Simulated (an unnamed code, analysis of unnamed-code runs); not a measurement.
# Migration in MgIn2S4 (Fd-3m): V_S hop (3.8 Å), charge +2

How high is the barrier when S changes place in MgIn2S4 (Fd-3m)? The case: V_S hop (3.8 Å), charge +2, in a cell of 56 host atoms with 1 S taken out.

Program: the unnamed code. Level of theory: plane-wave PAW DFT, PBEsol; nudged elastic band between two relaxed defect structures at fixed charge in a uniform background. Results are calculated unless marked as measured.

Most raw output is cut from this account.

## (1) The starting structure

The cell holds 55 atoms: 8 Mg, 16 In and 31 S. Its edges and angles: a = 10.758 Å, b = 10.758 Å, c = 10.758 Å, α = 90.0°, β = 90.0°, γ = 90.0°. It derives from MgIn2S4 (space group Fd-3m). Nearest the centre at fractional (0.625, 0.507, 0.243): In12 at 1.79 Å, S54 at 1.90 Å, Mg4 at 3.08 Å, Mg7 at 3.08 Å, S26 at 3.17 Å, S36 at 3.17 Å, In13 at 3.29 Å, In20 at 3.30 Å. The cell carries charge +2.

The cell's shortest repeat is 10.8 Å.

## (2) Relaxation of the start point, charge +2

The ends come first: from an unrelaxed start the top is counted from too high an energy, and the barrier comes out too low. Small random displacements break the symmetry of the ideal sites, so that the defect can distort if it gains by it. The charge of +2 is set by the electron count, and a uniform background keeps the cell neutral.

Input file qp2.start/input.yaml:

```yaml
crystal:
  lattice:
    - [10.75817507, 0.0, 0.0]
    - [0.0, 10.75817507, 0.0]
    - [0.0, 0.0, 10.75817507]
  atoms:
    - { symbol: Mg, position: [0.0, 0.0, 0.5] }
    - { symbol: Mg, position: [0.0, 0.5, 0.0] }
    - { symbol: Mg, position: [0.5, 0.0, 0.0] }
    - { symbol: Mg, position: [0.5, 0.5, 0.5] }
    - { symbol: Mg, position: [0.25, 0.25, 0.75] }
    - { symbol: Mg, position: [0.25, 0.75, 0.25] }
    - { symbol: Mg, position: [0.75, 0.25, 0.25] }
    - { symbol: Mg, position: [0.75, 0.75, 0.75] }
[... 43 atom lines left out ...]
    - { symbol: S, position: [0.11769292, 0.38230708, 0.61769292] }
    - { symbol: S, position: [0.11769292, 0.88230708, 0.11769292] }
    - { symbol: S, position: [0.61769292, 0.38230708, 0.11769292] }
    - { symbol: S, position: [0.61769292, 0.88230708, 0.61769292] }
total_charge: 2
basis:
  ecutwfc: 420
  xc_grid: 2
hamiltonian:
  xc: pbesol
kpoints:
  mp_grid: { grid: [1, 1, 1] }
scf:
  occupations: { method: fixed }
  max_iter: 150
output:
  forces: true
relax:
  f_tol: 0.015
  max_steps: 70
  random_displacement: { amplitude: 0.03, seed: 3783 }
```

Launch:

```console
dft run input.yaml --threads 4 --pin off --max-ram 7536MiB --backend cpu --events-out ev --progress --plain --runs-dir out
```

Wall time 33 s (4 threads of Intel Xeon 6975P-C (Granite Rapids), shared host); peak memory 1.4 GiB.

Step by step:

| step | energy less that of the first step (eV) | largest force component (eV/Å) |
| --- | --- | --- |
| 1 | 0.0000 | 1.6926 |
| 2 | -1.1824 | 0.5309 |
| 3 | -1.5017 | 0.3095 |
| 4 | -1.6158 | 0.1620 |
| 5 | -1.6622 | 0.0981 |
| 6 | -1.6829 | 0.0544 |
| 7 | -1.6943 | 0.0441 |
| 8 | -1.7014 | 0.0274 |
| 9 | -1.7043 | 0.0265 |
| 10 | -1.7047 | 0.0140 |
| 11 | -1.7047 | 0.0140 |

The atoms that moved most (Å, from the sites as typed, ahead of the random displacement, the mean shift of all atoms taken out):

| atom | dx | dy | dz | length |
| --- | --- | --- | --- | --- |
| Mg4 | -0.799 | -0.799 | 0.799 | 1.384 |
| In12 | 0.024 | 0.024 | -0.339 | 0.341 |
| In20 | 0.339 | 0.024 | -0.025 | 0.341 |
| In24 | 0.024 | 0.339 | -0.024 | 0.340 |
| S40 | -0.003 | -0.003 | -0.195 | 0.195 |
| S38 | 0.195 | -0.004 | 0.003 | 0.195 |
| S39 | -0.003 | 0.194 | 0.003 | 0.194 |
| Mg5 | -0.082 | -0.082 | 0.082 | 0.142 |

Neighbours of S54 at the end:

| atom | distance (Å) |
| --- | --- |
| Mg7 | 2.479 |
| In12 | 2.574 |
| In13 | 2.616 |
| In23 | 2.622 |
| S26 | 3.469 |
| S41 | 3.621 |
| S40 | 3.645 |
| S36 | 3.706 |

This step gave:

```yaml
free_energy: -131192.8987 eV
r_m_s_move_of_the_farther_half_of_the_atoms: 0.07216 Å
largest_move_from_the_ideal_geometry_of_this_structure_a_common_shift_of_the_far_atoms_taken_out: 1.403 Å
```

The relaxation gained 1.705 eV and ended with a largest force component of 0.014 eV/Å.

## (3) Relaxation of the end point, charge +2

The end point is relaxed in the same cell and settings, so that the two energies compare. Atoms more than 3.2 Å from the middle of the hop start where the first relaxation left them, the nearer ones on or close to their ideal places, with small random displacements.

Input file qp2.end/input.yaml:

```yaml
crystal:
  lattice:
    - [10.75817507, 0.0, 0.0]
    - [0.0, 10.75817507, 0.0]
    - [0.0, 0.0, 10.75817507]
  atoms:
    - { symbol: Mg, position: [-0.0024599, -0.00213031, 0.50056502] }
    - { symbol: Mg, position: [-0.00246431, 0.49871817, 0.00126052] }
[... 1 atom line left out ...]
    - { symbol: Mg, position: [0.5, 0.5, 0.5] }
[... 2 atom lines left out ...]
    - { symbol: Mg, position: [0.75, 0.25, 0.25] }
[... 4 atom lines left out ...]
    - { symbol: In, position: [0.625, 0.625, 0.125] }
    - { symbol: In, position: [0.37386289, 0.37427033, 0.11651125] }
[... 6 atom lines left out ...]
    - { symbol: In, position: [0.90596204, 0.62704832, 0.37209976] }
[... 5 atom lines left out ...]
    - { symbol: S, position: [0.38230708, 0.61769292, 0.11769292] }
[... 2 atom lines left out ...]
    - { symbol: S, position: [0.36658637, 0.36696922, 0.36406732] }
[... 6 atom lines left out ...]
    - { symbol: S, position: [0.86769292, 0.63230708, 0.13230708] }
[... 3 atom lines left out ...]
    - { symbol: S, position: [0.61682629, 0.61719293, 0.86355839] }
[... 2 atom lines left out ...]
    - { symbol: S, position: [0.88494344, 0.38892652, 0.38224764] }
[... 4 atom lines left out ...]
    - { symbol: S, position: [0.63031774, 0.86103827, 0.13815224] }
[... 5 atom lines left out ...]
    - { symbol: S, position: [0.632116, 0.632116, 0.367884] }
    - { symbol: S, position: [0.61656052, 0.88537667, 0.61024856] }
total_charge: 2
basis:
  ecutwfc: 420
  xc_grid: 2
hamiltonian:
  xc: pbesol
kpoints:
  mp_grid: { grid: [1, 1, 1] }
scf:
  occupations: { method: fixed }
  max_iter: 150
output:
  forces: true
relax:
  f_tol: 0.015
  max_steps: 70
  random_displacement: { amplitude: 0.01, seed: 3783 }
```

It took 40 s on 4 threads; peak memory 1.3 GiB; 2.4 min of CPU time.

Step by step:

| step | energy less that of the first step (eV) | largest force component (eV/Å) |
| --- | --- | --- |
| 1 | 0.0000 | 1.5085 |
| 2 | -1.5224 | 0.6331 |
| 3 | -1.9885 | 0.2812 |
| 4 | -2.1304 | 0.1767 |
| 5 | -2.1802 | 0.0980 |
| 6 | -2.2010 | 0.0454 |
| 7 | -2.2005 | 0.1374 |
| 8 | -2.2094 | 0.0292 |
| 9 | -2.2154 | 0.0270 |
| 10 | -2.2199 | 0.0379 |
| 11 | -2.2226 | 0.0277 |
| 12 | -2.2232 | 0.0168 |
| 13 | -2.2235 | 0.0061 |

Relaxation step 7 was tried and not accepted.

The atoms that moved most (Å, from the sites as typed, ahead of the random displacement):

| atom | dx | dy | dz | length |
| --- | --- | --- | --- | --- |
| Mg7 | 0.805 | -0.787 | 0.784 | 1.372 |
| In12 | -0.016 | 0.349 | -0.039 | 0.352 |
| In20 | -0.321 | 0.071 | 0.023 | 0.329 |
| In13 | -0.319 | 0.043 | 0.054 | 0.326 |
| In23 | -0.038 | 0.076 | -0.310 | 0.321 |
| In24 | -0.037 | -0.293 | 0.057 | 0.300 |
| S48 | 0.033 | 0.276 | -0.073 | 0.288 |
| S40 | 0.032 | -0.055 | 0.258 | 0.266 |

Neighbours of S54 at the end:

| atom | distance (Å) |
| --- | --- |
| Mg4 | 2.480 |
| In12 | 2.575 |
| In20 | 2.615 |
| In24 | 2.622 |
| S36 | 3.469 |
| S32 | 3.623 |
| S48 | 3.645 |
| S26 | 3.704 |

Read from the output:

* free energy: -131192.8988 eV
* r.m.s. move of the farther half of the atoms: 0.07137 Å
* largest move from the ideal geometry of this structure, a common shift of the far atoms taken out: 1.399 Å

The relaxation gained 2.224 eV and ended with a largest force component of 0.0061 eV/Å. The end lies within 1 meV of the start.

## (4) Nudged elastic band, charge +2

3 movable images are laid between the ends on straight lines. Each image feels the true force across the path and a spring force along it. The highest image is set to climb to the top of the path.

This step: plane-wave PAW DFT, PBEsol; nudged elastic band between two relaxed defect structures at fixed charge in a uniform background.

Input file qp2.neb/input.yaml:

```yaml
crystal:
  lattice:
    - [10.75817507, 0.0, 0.0]
    - [0.0, 10.75817507, 0.0]
    - [0.0, 0.0, 10.75817507]
  atoms:
    - { symbol: Mg, position: [-0.00215044, -0.00171683, 0.50113172] }
    - { symbol: Mg, position: [-0.00215484, 0.49913165, 0.00182721] }
    - { symbol: Mg, position: [0.49860003, -0.00171399, 0.00180201] }
    - { symbol: Mg, position: [0.4254527, 0.42596164, 0.57427325] }
    - { symbol: Mg, position: [0.24208572, 0.24257086, 0.75759679] }
    - { symbol: Mg, position: [0.25816907, 0.7541494, 0.2460634] }
    - { symbol: Mg, position: [0.75363651, 0.25861799, 0.24606778] }
    - { symbol: Mg, position: [0.75363597, 0.75415146, 0.7415412] }
    - { symbol: In, position: [0.12320728, 0.12370805, 0.12658142] }
    - { symbol: In, position: [0.12814063, 0.6277827, 0.6286017] }
    - { symbol: In, position: [0.62727909, 0.12865444, 0.62864852] }
    - { symbol: In, position: [0.62700404, 0.62747706, 0.09340768] }
    - { symbol: In, position: [0.37417236, 0.37468381, 0.11707795] }
    - { symbol: In, position: [0.37422916, 0.88320173, 0.62556659] }
    - { symbol: In, position: [0.88267156, 0.37473773, 0.62551341] }
    - { symbol: In, position: [0.87513609, 0.87569337, 0.12453262] }
    - { symbol: In, position: [0.3710067, 0.12856908, 0.37244749] }
    - { symbol: In, position: [0.37097348, 0.62766266, 0.87158985] }
    - { symbol: In, position: [0.87307067, 0.12372032, 0.8764734] }
    - { symbol: In, position: [0.9062715, 0.6274618, 0.37266646] }
    - { symbol: In, position: [0.12808633, 0.37143482, 0.37248862] }
    - { symbol: In, position: [0.12318717, 0.8735519, 0.87652966] }
    - { symbol: In, position: [0.62722604, 0.37149417, 0.87159635] }
    - { symbol: In, position: [0.62698979, 0.9067035, 0.37271178] }
    - { symbol: S, position: [0.38339357, 0.12819232, 0.61634588] }
    - { symbol: S, position: [0.38885936, 0.61734419, 0.11443765] }
    - { symbol: S, position: [0.88035172, 0.11671119, 0.11932025] }
    - { symbol: S, position: [0.88527539, 0.61740703, 0.61082194] }
    - { symbol: S, position: [0.36689584, 0.3673827, 0.36463401] }
    - { symbol: S, position: [0.36669111, 0.86938122, 0.8660358] }
    - { symbol: S, position: [0.86896851, 0.36723153, 0.86604143] }
    - { symbol: S, position: [0.86099311, 0.86143246, 0.3690714] }
    - { symbol: S, position: [0.36675217, 0.13412107, 0.13069427] }
    - { symbol: S, position: [0.36690893, 0.63561624, 0.63282923] }
    - { symbol: S, position: [0.8690213, 0.1342007, 0.63295115] }
    - { symbol: S, position: [0.86099162, 0.63114624, 0.13870558] }
    - { symbol: S, position: [0.11303959, 0.11356699, 0.88662426] }
    - { symbol: S, position: [0.13554963, 0.61758055, 0.38251008] }
    - { symbol: S, position: [0.61712271, 0.13598356, 0.38255162] }
    - { symbol: S, position: [0.61713575, 0.61760641, 0.86412509] }
    - { symbol: S, position: [0.3833226, 0.3837866, 0.87210746] }
    - { symbol: S, position: [0.38889173, 0.88574679, 0.38287257] }
    - { symbol: S, position: [0.88525291, 0.38934, 0.38281434] }
    - { symbol: S, position: [0.88032824, 0.88086216, 0.88351423] }
    - { symbol: S, position: [0.13361494, 0.36722804, 0.1307212] }
    - { symbol: S, position: [0.1336986, 0.86946382, 0.63303411] }
    - { symbol: S, position: [0.63508626, 0.36743439, 0.63282294] }
    - { symbol: S, position: [0.63062721, 0.86145175, 0.13871894] }
    - { symbol: S, position: [0.12929507, 0.12977543, 0.36764548] }
    - { symbol: S, position: [0.12934835, 0.63255092, 0.87030443] }
    - { symbol: S, position: [0.63202735, 0.12983801, 0.87035457] }
    - { symbol: S, position: [0.12767351, 0.38383043, 0.61633488] }
    - { symbol: S, position: [0.11617215, 0.88084445, 0.11938424] }
    - { symbol: S, position: [0.61687129, 0.3893593, 0.11445831] }
    - { symbol: S, position: [0.61686999, 0.88579015, 0.61081526] }
total_charge: 2
basis:
  ecutwfc: 420
  xc_grid: 2
hamiltonian:
  xc: pbesol
kpoints:
  mp_grid: { grid: [1, 1, 1] }
scf:
  occupations: { method: fixed }
  max_iter: 150
output:
  forces: true
neb:
  images: 3
  f_tol: 0.03
  climbing: true
  initial_path: linear
  max_iterations: 45
  order_check: false
  final_atoms:
    - { symbol: Mg, position: [0.00849662, -0.00656767, 0.50834599] }
    - { symbol: Mg, position: [-0.00732259, 0.50504575, -0.00333397] }
[... 4 atom lines left out ...]
    - { symbol: Mg, position: [0.82497211, 0.17693768, 0.32483251] }
[... 4 atom lines left out ...]
    - { symbol: In, position: [0.62365179, 0.65757497, 0.1233921] }
    - { symbol: In, position: [0.34438805, 0.37834726, 0.12353553] }
[... 6 atom lines left out ...]
    - { symbol: In, position: [0.87632911, 0.63379069, 0.37623044] }
[... 2 atom lines left out ...]
    - { symbol: In, position: [0.6235603, 0.37825237, 0.84421777] }
[... 2 atom lines left out ...]
    - { symbol: S, position: [0.38976782, 0.61219954, 0.11983323] }
[... 2 atom lines left out ...]
    - { symbol: S, position: [0.36553666, 0.36818409, 0.36167011] }
[... 6 atom lines left out ...]
    - { symbol: S, position: [0.86177792, 0.63637554, 0.13355458] }
[... 3 atom lines left out ...]
    - { symbol: S, position: [0.61996522, 0.61215868, 0.88954688] }
[... 2 atom lines left out ...]
    - { symbol: S, position: [0.8837592, 0.38633848, 0.38368307] }
[... 4 atom lines left out ...]
    - { symbol: S, position: [0.6335452, 0.88683783, 0.13333864] }
[... 5 atom lines left out ...]
    - { symbol: S, position: [0.6337073, 0.63636746, 0.3615615] }
    - { symbol: S, position: [0.61867633, 0.88065932, 0.62107973] }
```

It took 2.8 min on 4 threads; peak memory 3.4 GiB.

Images along the path:

| image | path (Å) | energy (eV) | S54: x, y, z (Å) |
| --- | --- | --- | --- |
| 0 | 0.000 | 0.0000 | 6.636, 4.189, 1.231 |
| 1 | 1.388 | 0.4601 | 6.534, 4.507, 2.014 |
| 2 | 2.776 | 0.6728 | 6.725, 5.091, 2.986 |
| 3 | 4.163 | 0.4614 | 6.921, 6.058, 3.569 |
| 4 | 5.550 | -0.0001 | 6.818, 6.846, 3.890 |

Read from the output:

| Item | Value |
| --- | --- |
| free energy | -131192.2259 eV |
| barrier forward | 0.6728 eV |
| barrier backward | 0.6729 eV |
| end less start | -1.47e-4 eV |
| hop length | 3.763 Å |

Track of the atom that was set to move:

| image | x (Å) | y (Å) | z (Å) | nearest neighbour | distance (Å) |
| --- | --- | --- | --- | --- | --- |
| 0 | 6.636 | 4.189 | 1.231 | Mg | 2.479 |
| 1 | 6.534 | 4.507 | 2.014 | Mg | 2.428 |
| 2 | 6.725 | 5.091 | 2.986 | In | 2.461 |
| 3 | 6.921 | 6.058 | 3.569 | Mg | 2.429 |
| 4 | 6.818 | 6.846 | 3.89 | Mg | 2.48 |

The band met its tolerance of 0.03 eV/Å after 14 iterations, with image 2 on top (the start counts as 0). S54, which moves farthest between the ends, has 1 Mg at 2.48 Å and 3 In at 2.57 to 2.62 Å nearest at the start and 1 In at 2.46 Å and 2 Mg at 2.55 Å at the top. In at least one step between neighbouring images a covalent bond changes partner or an atom goes far. The images sample such a step coarsely, so the top may lie higher.

[end of part 1 of 2]

[Logs are printed without paths, hosts, clocks, repeated set-up lines and the standing remarks that a program may print on its own settings, such as how far it seeks lower states.]

[Hosts, paths, dates, database ids (printed as entryN), source tags and the programs' standing remarks are cut or masked in the printed files.]
